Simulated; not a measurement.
# How AgBr (Fm-3m) expands on warming

Wanted: α(T), C_P(T) and B(T) of AgBr in the quasi-harmonic approximation.

What experiment has found for this phase:
- volume expansion coefficient 102.3 1e-6/K near room temperature (given in “Descriptors for thermal expansion in solids”, 2017, arXiv:1701.03966)

Program: an electronic-structure code. Level of theory: DFT LDA, scalar-relativistic, plane waves, PAW. Results are calculated unless marked as measured.

The database entry behind the starting cell differs from later determinations by our own check (about 0.6 % short of the room-temperature cell), so it need not match the best structure at ambient conditions.

**1. Set-up**

Symmetry: Fm-3m, No. 225, cubic system. Conventional cell: a = 5.740 Å, b = 5.740 Å, c = 5.740 Å, α = 90.00°, β = 90.00°, γ = 90.00°. Nearest to Ag lie 6 Br at 2.87 Å. Nearest to Br lie 6 Ag at 2.87 Å. Farther neighbours and most contacts between anions are not listed.

**2. Probe on a coarse mesh**

Before spending time, one coarse run tells the gap and the pressure of the starting cell.

The input, input.yaml:

```yaml
crystal:
  lattice:
    - [0.0, 2.87015, 2.87015]
    - [2.87015, 0.0, 2.87015]
    - [2.87015, 2.87015, 0.0]
  atoms:
    - { symbol: Ag, position: [0.0, 0.0, 0.0] }
    - { symbol: Br, position: [0.5, 0.5, 0.5] }
kpoints:
  mp_grid: { grid: [6, 6, 6] }
hamiltonian:
  xc: lda
scf:
  occupations: { method: gaussian, width: 0.1 }
  lower_state_search: "off"
output:
  forces: true
  stress: true
  eigenvalues: true
```

The run is started by

```sh
$ dft run input.yaml --threads 4 --pin off --max-ram 16384MiB --backend cpu --events-out ev --progress --plain --runs-dir out
```

Numbers of over 12 decimals in the logs are rounded to 6 here.

The log of the run:

```text
Engine: dft, aarch64-unknown-linux-gnu
Pseudopotentials: kind: paw
Pseudopotential: Ag, paw, valence charge 19, recommended cutoff 420 eV (normal), Ag.paw
Pseudopotential: Br, paw, valence charge 7, recommended cutoff 420 eV (normal), Br.paw
Functional definition: SPW92
  exchange = slater_x
  correlation = pw_c
Crystal: 2 atoms, lattice volume = 47.287 Å³
Basis set: ecut = 420 eV, 941 PW (Γ)
Bands: 17, of which v1, the nominal top of the filled ones, is band 13 counted from 1 (12 counted from 0)
Symmetry: 48 space group operations
Space group: Fm-3m (ITA 225), of the structure as read, at distance tolerance 3.6e-5 Å
k-points: 16 of 216
Non-local potential: Ag, projectors of the file, l = 0: 3, l = 1: 2, l = 2: 2, l = 3: 1
Non-local potential: Br, projectors of the file, l = 0: 2, l = 1: 2, l = 2: 2
PAW form: soft (Blöchl's): semilocal exchange-correlation on the pseudo side does not see the compensation charge
PAW frozen core: Ag, regenerated for the run's functional, and the local potential with it (the file was generated under x = pbe(κ = 0.804, μ = 0.219515), c = pbe(β = 0.066725))
PAW frozen core: Br, regenerated for the run's functional, and the local potential with it (the file was generated under x = pbe(κ = 0.804, μ = 0.219515), c = pbe(β = 0.066725))
PAW one-centre angular grid: Ag, 590 points (default); XC on 64 Gauss nodes
PAW one-centre angular grid: Br, 110 points (default); XC on 64 Gauss nodes
Initial density: superposition of atomic densities (neutral atoms: chi_scale 0, normalization atom), corrected by the library's trained network
Initial wavefunctions: pseudopotential atomic-orbital guess
Functional: x = slater, c = lda
SCF iter   1: F=—  HF=-10152.424437 eV  |F-HF|=—  |Δ(HF+E_count)|=         —  Δρ=9.30e-3  dr2=3.38e-2  ethr=1.77e-3  ⟨swp⟩=5.7  Hψ=1270  notcnv=0
preconditioner: auto → none  [insulator: Δε(μ)=0.277 eV  Ē_g=10.376 eV  σ=0.100 eV  W_gap=0.92  n_scr=14 (ndim 8)  ℏωp=22.9 eV  f_vac=0.022  D(μ)=0.04/eV (n_scr^D=0)  ε∞_Penn≈5.9]
SCF iter   2: F=—  HF=-10152.417893 eV  |F-HF|=—  |Δ(HF+E_count)|=   6.54e-3  Δρ=4.55e-3  dr2=6.64e-3  ethr=1.30e-4  ⟨swp⟩=2.8  Hψ=613  notcnv=0
SCF iter   3: F=—  HF=-10152.415963 eV  |F-HF|=—  |Δ(HF+E_count)|=   1.93e-3  Δρ=1.83e-3  dr2=7.05e-4  ethr=2.55e-5  ⟨swp⟩=2.5  Hψ=447  notcnv=0
SCF iter   4: F=—  HF=-10152.415806 eV  |F-HF|=—  |Δ(HF+E_count)|=   1.57e-4  Δρ=4.73e-4  dr2=6.26e-5  ethr=2.71e-6  ⟨swp⟩=2.1  Hψ=418  notcnv=0
SCF iter   5: F=—  HF=-10152.415773 eV  |F-HF|=—  |Δ(HF+E_count)|=   3.30e-5  Δρ=3.53e-5  dr2=2.78e-7  ethr=2.41e-7  ⟨swp⟩=1.3  Hψ=286  notcnv=0
SCF iter   6: F=-10152.415773 eV  HF=-10152.415773 eV  |F-HF|=2.14e-9  |Δ(HF+E_count)|=   1.71e-8  Δρ=5.10e-6  dr2=5.58e-9  ethr=3.85e-10  ⟨swp⟩=6.9  Hψ=1382  notcnv=0
SCF 1 converged in 6 iterations: F = -10152.415773 eV  dr2 = 5.58e-9
  greatest PAW one-centre occupation: 1.002 electrons in one spin orbital (limit 2), on the Ag atom at site 0 (counted from 0), in its partial waves of l = 0
SCF converged after 6 iterations
Free energy (F): -10152.415773 eV
Harris-Foulkes:  -10152.415773 eV  (|F-HF|=2.14e-9)
Internal energy: -10152.415731 eV  (E = F + TS)
E sigma→0 (E₀):  -10152.415752 eV
Entropy (-TS):   -0.000042 eV (-0.021 meV/atom)
Fermi energy:    8.093545 eV
--- Per-component energies (eV) ---
  E_band       = -370.455108
  E_kinetic    = 661.238079
  E_local      = -3329.593442  (includes V_loc(G=0)·N_el)
  E_nonlocal   = 161.741897
  E_hartree    = 1451.482122
  E_xc         = -442.545476
  E_vxc        = -336.474502  (∫ρ·V_xc dr)
  E_paw        = -5934.351979  (= ΣΔE_a)
  E_vpaw       = -430.336013  (= ΣTr[D̂ρ^β])
  E_aug_tail   = 0.000264  (compensation charges beyond the density's cutoff)
  E_ewald      = -2721.318514
  E_core_change = 0.931319  (= ΣΔE_core)
  E_smearing   = -0.000042  (= −TS)
  E_closure    = 0.000000  (closes the sum)
  Σ components = -10152.415773   (vs F -10152.415773, Δ=0.00e0)
--- Forces (eV/Å), atoms counted from 1 ---
  atom   1  Ag    -0.00000000     0.00000000     0.00000000
  atom   2  Br     0.00000000    -0.00000000     0.00000000
  max |Σ_I F_I| component: 7.89e-31 eV/Å
--- Stress (GPa, compression-positive) ---
       -4.191672      -0.000000       0.000000
        0.000000      -4.191672       0.000000
        0.000000      -0.000000      -4.191672
  P = ⅓ Tr σ = -4.1917 GPa (-41.917 kbar)
--- Band table (eV; the first three rows and the last of 16) ---
  k-point 0: bands = [... 9 lower, 5.0255, 5.9479, 5.9479, 5.9479, 8.2563, 17.7307, 17.7307, 17.7307]
  k-point 1: bands = [... 9 lower, 5.1012, 5.4945, 6.6403, 6.6403, 9.6261, 15.7601, 16.8759, 16.8759]
  k-point 2: bands = [... 9 lower, 5.2590, 5.5836, 7.5030, 7.5030, 11.1455, 14.3303, 15.1686, 15.1686]
  k-point 15: bands = [... 9 lower, 5.4491, 5.4624, 5.5326, 6.1851, 10.6864, 14.9986, 15.8650, 15.9595]
```

It took 0.35 s on 4 threads of Arm Neoverse V2, shared host; peak memory 0.28 GiB.

The column dr2 measures how far the density is from self-consistency, as an energy; F and HF (Harris–Foulkes) agree once it is small.

Numbers from this step:

| Item | Value |
| --- | --- |
| pressure | -4.192 GPa |
| volume per atom | 23.64 Å³/atom |
| gap on the k-mesh | 0.3761 eV |

The start is under -4.2 GPa at this level and looks like an insulator or semiconductor on this mesh.

**3. Relaxation**

Phonons are second derivatives about a minimum, so cell and atoms are relaxed first, inside the symmetry of the start.

input.yaml, the sections that differ from step 2:

```yaml
kpoints:
  mp_grid: { grid: [10, 10, 10] }
scf:
  occupations: { method: gaussian, width: 0.02 }
  lower_state_search: "off"
relax:
  adjacent_minimum: "off"
  f_tol: 0.005
  max_steps: 80
  cell: { stress_tol: 0.05 }
# crystal, hamiltonian, output: as in step 2
```

The log of the run:

```text
[...]
Crystal: 2 atoms, lattice volume = 47.287 Å³
Basis set: ecut = 420 eV, 941 PW (Γ)
Bands: 17, of which v1, the nominal top of the filled ones, is band 13 counted from 1 (12 counted from 0)
Symmetry: 48 space group operations
[...]
k-points: 47 of 1000
[...]
SCF iter   1: F=—  HF=-10152.426348 eV  |F-HF|=—  |Δ(HF+E_count)|=         —  Δρ=9.33e-3  dr2=3.40e-2  ethr=1.77e-3  ⟨swp⟩=5.1  Hψ=3951  notcnv=0
[...]
SCF iter   6: F=-10152.417604 eV  HF=-10152.417604 eV  |F-HF|=2.74e-9  |Δ(HF+E_count)|=   2.88e-8  Δρ=5.37e-6  dr2=6.53e-9  ethr=3.85e-10  ⟨swp⟩=6.4  Hψ=3910  notcnv=0
SCF 1 converged in 6 iterations: F = -10152.417604 eV  dr2 = 6.53e-9
[...]
relax step   1: F+E_penalty+E_count = -10152.41760351 eV  Δ(F+E_penalty+E_count) = +0.000e0 eV  max|allowed force component| = 3.392e-29 eV/Å  Δτ_max = 0.0000 Å  P = -4.216 GPa  Ω = 47.287 Å³  (6 SCF iters, dr2 threshold 1.00e-7 eV, accepted)
Crystal: 2 atoms, lattice volume = 42.188 Å³
Basis set: ecut = 420 eV, 869 PW (Γ)
[...]
iter 1 solved again at ethr=4.37e-6 eV; its pass at ethr=3.10e-3 eV (dr2=1.14e-3 eV) is discarded
[...]
SCF iter   5: F=-10152.464044 eV  HF=-10152.464044 eV  |F-HF|=2.02e-8  |Δ(HF+E_count)|=   5.63e-7  Δρ=1.85e-5  dr2=5.81e-8  ethr=7.69e-10  ⟨swp⟩=4.6  Hψ=3997  notcnv=0
SCF 2 converged in 5 iterations: F = -10152.464044 eV  dr2 = 5.81e-8
relax step   2: F+E_penalty+E_count = -10152.46404369 eV  Δ(F+E_penalty+E_count) = -4.644e-2 eV  max|allowed force component| = 4.372e-30 eV/Å  Δτ_max = 0.0000 Å  P = +2.140 GPa  Ω = 42.188 Å³  energy of the carried Pulay correction = +9.561e-4 eV  (5 SCF iters, dr2 threshold 2.00e-7 eV, accepted)
Crystal: 2 atoms, lattice volume = 43.777 Å³
[...]
SCF iter   4: F=-10152.472056 eV  HF=-10152.472056 eV  |F-HF|=1.72e-8  |Δ(HF+E_count)|=   2.84e-6  Δρ=1.54e-5  dr2=3.88e-8  ethr=7.69e-10  ⟨swp⟩=5.1  Hψ=4405  notcnv=0
SCF 3 converged in 4 iterations: F = -10152.472056 eV  dr2 = 3.88e-8
relax step   3: F+E_penalty+E_count = -10152.47205602 eV  Δ(F+E_penalty+E_count) = -8.012e-3 eV  max|allowed force component| = 2.071e-30 eV/Å  Δτ_max = 0.0000 Å  P = -0.366 GPa  Ω = 43.777 Å³  energy of the carried Pulay correction = +6.466e-4 eV  (4 SCF iters, dr2 threshold 2.00e-7 eV, accepted)
[...]
relax step   4: F+E_penalty+E_count = -10152.47239494 eV  Δ(F+E_penalty+E_count) = -3.389e-4 eV  max|allowed force component| = 2.301e-30 eV/Å  Δτ_max = 0.0000 Å  P = -0.025 GPa  Ω = 43.538 Å³  energy of the carried Pulay correction = +6.926e-4 eV  (3 SCF iters, dr2 threshold 2.00e-7 eV, accepted)
[...]
SCF iter   6: F=-10152.471622 eV  HF=-10152.471622 eV  |F-HF|=0.00e0  |Δ(HF+E_count)|=  1.82e-11  Δρ=6.44e-8  dr2=5.53e-13  ethr=1.00e-12  ⟨swp⟩=6.0  Hψ=3629  notcnv=0
SCF 5 converged in 6 iterations: F = -10152.471622 eV  dr2 = 5.53e-13
relax step   5: F+E_penalty+E_count = -10152.47162163 eV  Δ(F+E_penalty+E_count) = +7.733e-4 eV  max|allowed force component| = 1.611e-30 eV/Å  Δτ_max = 0.0000 Å  P = -0.019 GPa  Ω = 43.538 Å³  stress off target by 1.92e-2 GPa  SCF on the basis re-selected at this cell (its energy is not comparable with the rows above)  (6 SCF iters)
basis re-selected at this cell: Δ(F+E_penalty+E_count) = +7.733e-4 eV, ΔP = +0.005 GPa vs the last step (what re-selecting the basis moved, of the pressure what is left beyond the Pulay correction that the steps carried, after the strain that the cell walked since its last selection, with what the two solves' SCF thresholds leave and, on support functions, any second-order correction that the steps lacked; it is no measure of the basis error at this ecutwfc). The dense FFT grid was sized anew with the basis: this SCF ran on 27×27×27 points, the steps before it on 30×30×30, so part of this shift can come from that change (see relax.cell in the input reference). [rest of the remark cut]
SCF converged after 6 iterations
Free energy (F): -10152.471622 eV
[...]
Internal energy: -10152.471622 eV  (E = F + TS)
E sigma→0 (E₀):  -10152.471622 eV
Fermi energy:    9.531379 eV
[...]
--- Stress (GPa, compression-positive) ---
       -0.019203       0.000000       0.000000
        0.000000      -0.019203       0.000000
        0.000000      -0.000000      -0.019203
  P = ⅓ Tr σ = -0.0192 GPa (-0.192 kbar)
--- Band table (eV; the first three rows and the last of 47) ---
  k-point 0: bands = [... 9 lower, 6.0941, 7.0974, 7.0974, 7.0974, 9.7215, 19.1786, 19.1786, 19.1786]
  k-point 1: bands = [... 9 lower, 6.1270, 6.7655, 7.4745, 7.4745, 10.3870, 18.0438, 18.9735, 18.9735]
  k-point 2: bands = [... 9 lower, 6.2203, 6.6346, 8.1142, 8.1142, 11.5668, 16.7723, 17.9724, 17.9724]
  k-point 46: bands = [... 9 lower, 6.6456, 6.6474, 6.7071, 7.4434, 12.6594, 16.5401, 16.7968, 17.2711]
--- Relaxed structure (4 steps of the walk, 4 accepted, 1 SCFs on fresh bases) ---
  F+E_penalty+E_count = -10152.47162163 eV   max|allowed force component| = 1.611e-30 eV/Å   (the final SCF, on the basis selected at the relaxed cell)
  cell:  # Å, volume = 43.5375 Å³
    - [0, 2.792187, 2.792187]
    - [2.792187, 0, 2.792187]
    - [2.792187, 2.792187, 0]
  atoms:
    - { symbol: Ag, position: [0, 0, 0] }
    - { symbol: Br, position: [0.5, 0.5, 0.5] }
```

Elapsed: 2.8 s, on 4 threads; peak memory 0.34 GiB.

Step by step:

| step | energy less that of the first step (eV) | largest force component (eV/Å) | pressure (GPa) | volume (Å³) |
| --- | --- | --- | --- | --- |
| 1 | 0.0000 | 0.0000 | -4.22 | 47.29 |
| 2 | -0.0464 | 0.0000 | 2.14 | 42.19 |
| 3 | -0.0545 | 0.0000 | -0.37 | 43.78 |
| 4 | -0.0548 | 0.0000 | -0.02 | 43.54 |
| 5* | -0.0540 | 0.0000 | -0.02 | 43.54 |

Relaxation steps marked * repeat the geometry before them on a plane-wave basis chosen anew for their cell, so energy and pressure can jump there.

The run keeps the 48 symmetry operations that it works with, so distortions that break them were not tested.

| conventional cell, symmetrised | before | after | change |
| --- | --- | --- | --- |
| a (Å) | 5.740 | 5.584 | -2.7 % |
| b (Å) | 5.740 | 5.584 | -2.7 % |
| c (Å) | 5.740 | 5.584 | -2.7 % |
| volume (Å³/atom) | 23.64 | 21.77 | -7.9 % |

The relaxed structure:

```cif
data_structure
_symmetry_space_group_name_H-M 'P 1'
_symmetry_Int_Tables_number 1
_cell_length_a 3.9487
_cell_length_b 3.9487
_cell_length_c 3.9487
_cell_angle_alpha 60.000
_cell_angle_beta 60.000
_cell_angle_gamma 60.000
_cell_volume 43.54
loop_
_atom_site_label
_atom_site_type_symbol
_atom_site_fract_x
_atom_site_fract_y
_atom_site_fract_z
_atom_site_occupancy
Ag1 Ag 0.00000 0.00000 0.00000 1
Br2 Br 0.50000 0.50000 0.50000 1
```

This step gave:

```
pressure          : -0.01920 GPa
gap on the k-mesh : 0.3823 eV
volume per atom   : 21.77 Å³/atom
```

The relaxation ends with a pressure of -0.02 GPa.

**4. Relaxing to small residual forces and stress**

The relaxation is repeated with tighter thresholds on force and stress, since phonons are sensitive to what is left; a change of mesh or smearing in the input moves the cell too.

The input, input.yaml:

```yaml
crystal:
  lattice:
    - [0.0, 2.7921872216, 2.7921872216]
    - [2.7921872216, 0.0, 2.7921872216]
    - [2.7921872216, 2.7921872216, 0.0]
  atoms:
    - { symbol: Ag, position: [0.0, 0.0, 0.0] }
    - { symbol: Br, position: [0.5, 0.5, 0.5] }
kpoints:
  mp_grid: { grid: [12, 12, 12] }
hamiltonian:
  xc: lda
scf:
  occupations: { method: fixed }
  lower_state_search: "off"
output:
  forces: true
  stress: true
  eigenvalues: true
relax:
  adjacent_minimum: "off"
  f_tol: 0.001
  max_steps: 60
  cell: { stress_tol: 0.01 }
```

The log of the run:

```text
[...]
Crystal: 2 atoms, lattice volume = 43.538 Å³
Basis set: ecut = 420 eV, 869 PW (Γ)
Bands: 17, of which v1, the nominal top of the filled ones, is band 13 counted from 1 (12 counted from 0)
Symmetry: 48 space group operations
[...]
k-points: 72 of 1728
[...]
k-point 71: bands = [... 9 lower, 6.6525, 6.7053, 6.7053, 7.4822, 13.0767, 16.2903, 16.8691, 16.8691]
--- Relaxed structure (3 steps of the walk, 3 accepted, 1 SCFs on fresh bases) ---
[...]
cell:  # Å, volume = 43.5238 Å³
    - [0, 2.791893, 2.791893]
    - [2.791893, 0, 2.791893]
    - [2.791893, 2.791893, 0]
  atoms:
    - { symbol: Ag, position: [0, 0, 0] }
    - { symbol: Br, position: [0.5, 0.5, 0.5] }
[key lines of the parts left out:]
SCF converged after 5 iterations
Free energy (F): -10152.471649 eV
Fermi energy:    9.344935 eV
P = ⅓ Tr σ = 0.0002 GPa (0.002 kbar)
```

Run time: 2.7 s. Hardware: 4 threads; peak memory 0.35 GiB.

Little changed from the start: no atom moved by 0.005 Å and no cell edge by 0.1 %.

Numbers from this step:

```yaml
pressure: 1.73e-4 GPa
gap_on_the_k_mesh: 0.3824 eV
volume_per_atom: 21.76 Å³/atom
```

The residual pressure is 1.7e-4 GPa, small enough for phonons.

**5. A new level, relaxed again**

The functional, the potentials or the cutoff change, so the crystal is relaxed again at the new setting.

input.yaml, the sections that differ from step 4:

```yaml
crystal:
  lattice:
    - [0.0, 2.7918932075, 2.7918932075]
    - [2.7918932075, 0.0, 2.7918932075]
    - [2.7918932075, 2.7918932075, 0.0]
  atoms:
    - { symbol: Ag, position: [0.0, 0.0, 0.0] }
    - { symbol: Br, position: [0.5, 0.5, 0.5] }
basis:
  ecutwfc: 550.0
# kpoints, hamiltonian, scf, output, relax: as in step 4
```

The log of the run:

```text
[...]
Crystal: 2 atoms, lattice volume = 43.524 Å³
Basis set: ecut = 550 eV, 1243 PW (Γ)
Bands: 17, of which v1, the nominal top of the filled ones, is band 13 counted from 1 (12 counted from 0)
Symmetry: 48 space group operations
[...]
k-points: 72 of 1728
[...]
k-point 71: bands = [... 9 lower, 6.6517, 6.7046, 6.7046, 7.4816, 13.0765, 16.2900, 16.8688, 16.8688]
--- Relaxed structure (1 steps of the walk, 1 accepted, 1 SCFs on fresh bases) ---
[...]
cell:  # Å, volume = 43.5238 Å³
    - [0.0, 2.7918932075, 2.7918932075]
    - [2.7918932075, 0.0, 2.7918932075]
    - [2.7918932075, 2.7918932075, 0.0]
  atoms:
    - { symbol: Ag, position: [0.0, 0.0, 0.0] }
    - { symbol: Br, position: [0.500000, 0.500000, 0.500000] }
[key lines of the parts left out:]
SCF converged after 5 iterations
Free energy (F): -10152.474125 eV
Fermi energy:    9.344271 eV
P = ⅓ Tr σ = 0.0014 GPa (0.014 kbar)
```

Wall time 2.1 s (4 threads); peak memory 0.39 GiB.

Little changed from the start: no atom moved by 0.005 Å and no cell edge by 0.1 %.

This step gave:

* pressure: 0.001399 GPa
* gap on the k-mesh: 0.3829 eV

The residual pressure is 0.0014 GPa, small enough for phonons.

(Continued in part 2 of 3.)

[Logs are printed without paths, hosts, clocks, repeated set-up lines and the standing remarks that a program may print on its own settings, such as how far it seeks lower states.]

[Hosts, paths, dates, database ids (printed as entryN), source tags and the programs' standing remarks are cut or masked in the printed files.]

[A step with changed settings may run another functional than the one named; its input shows which.]
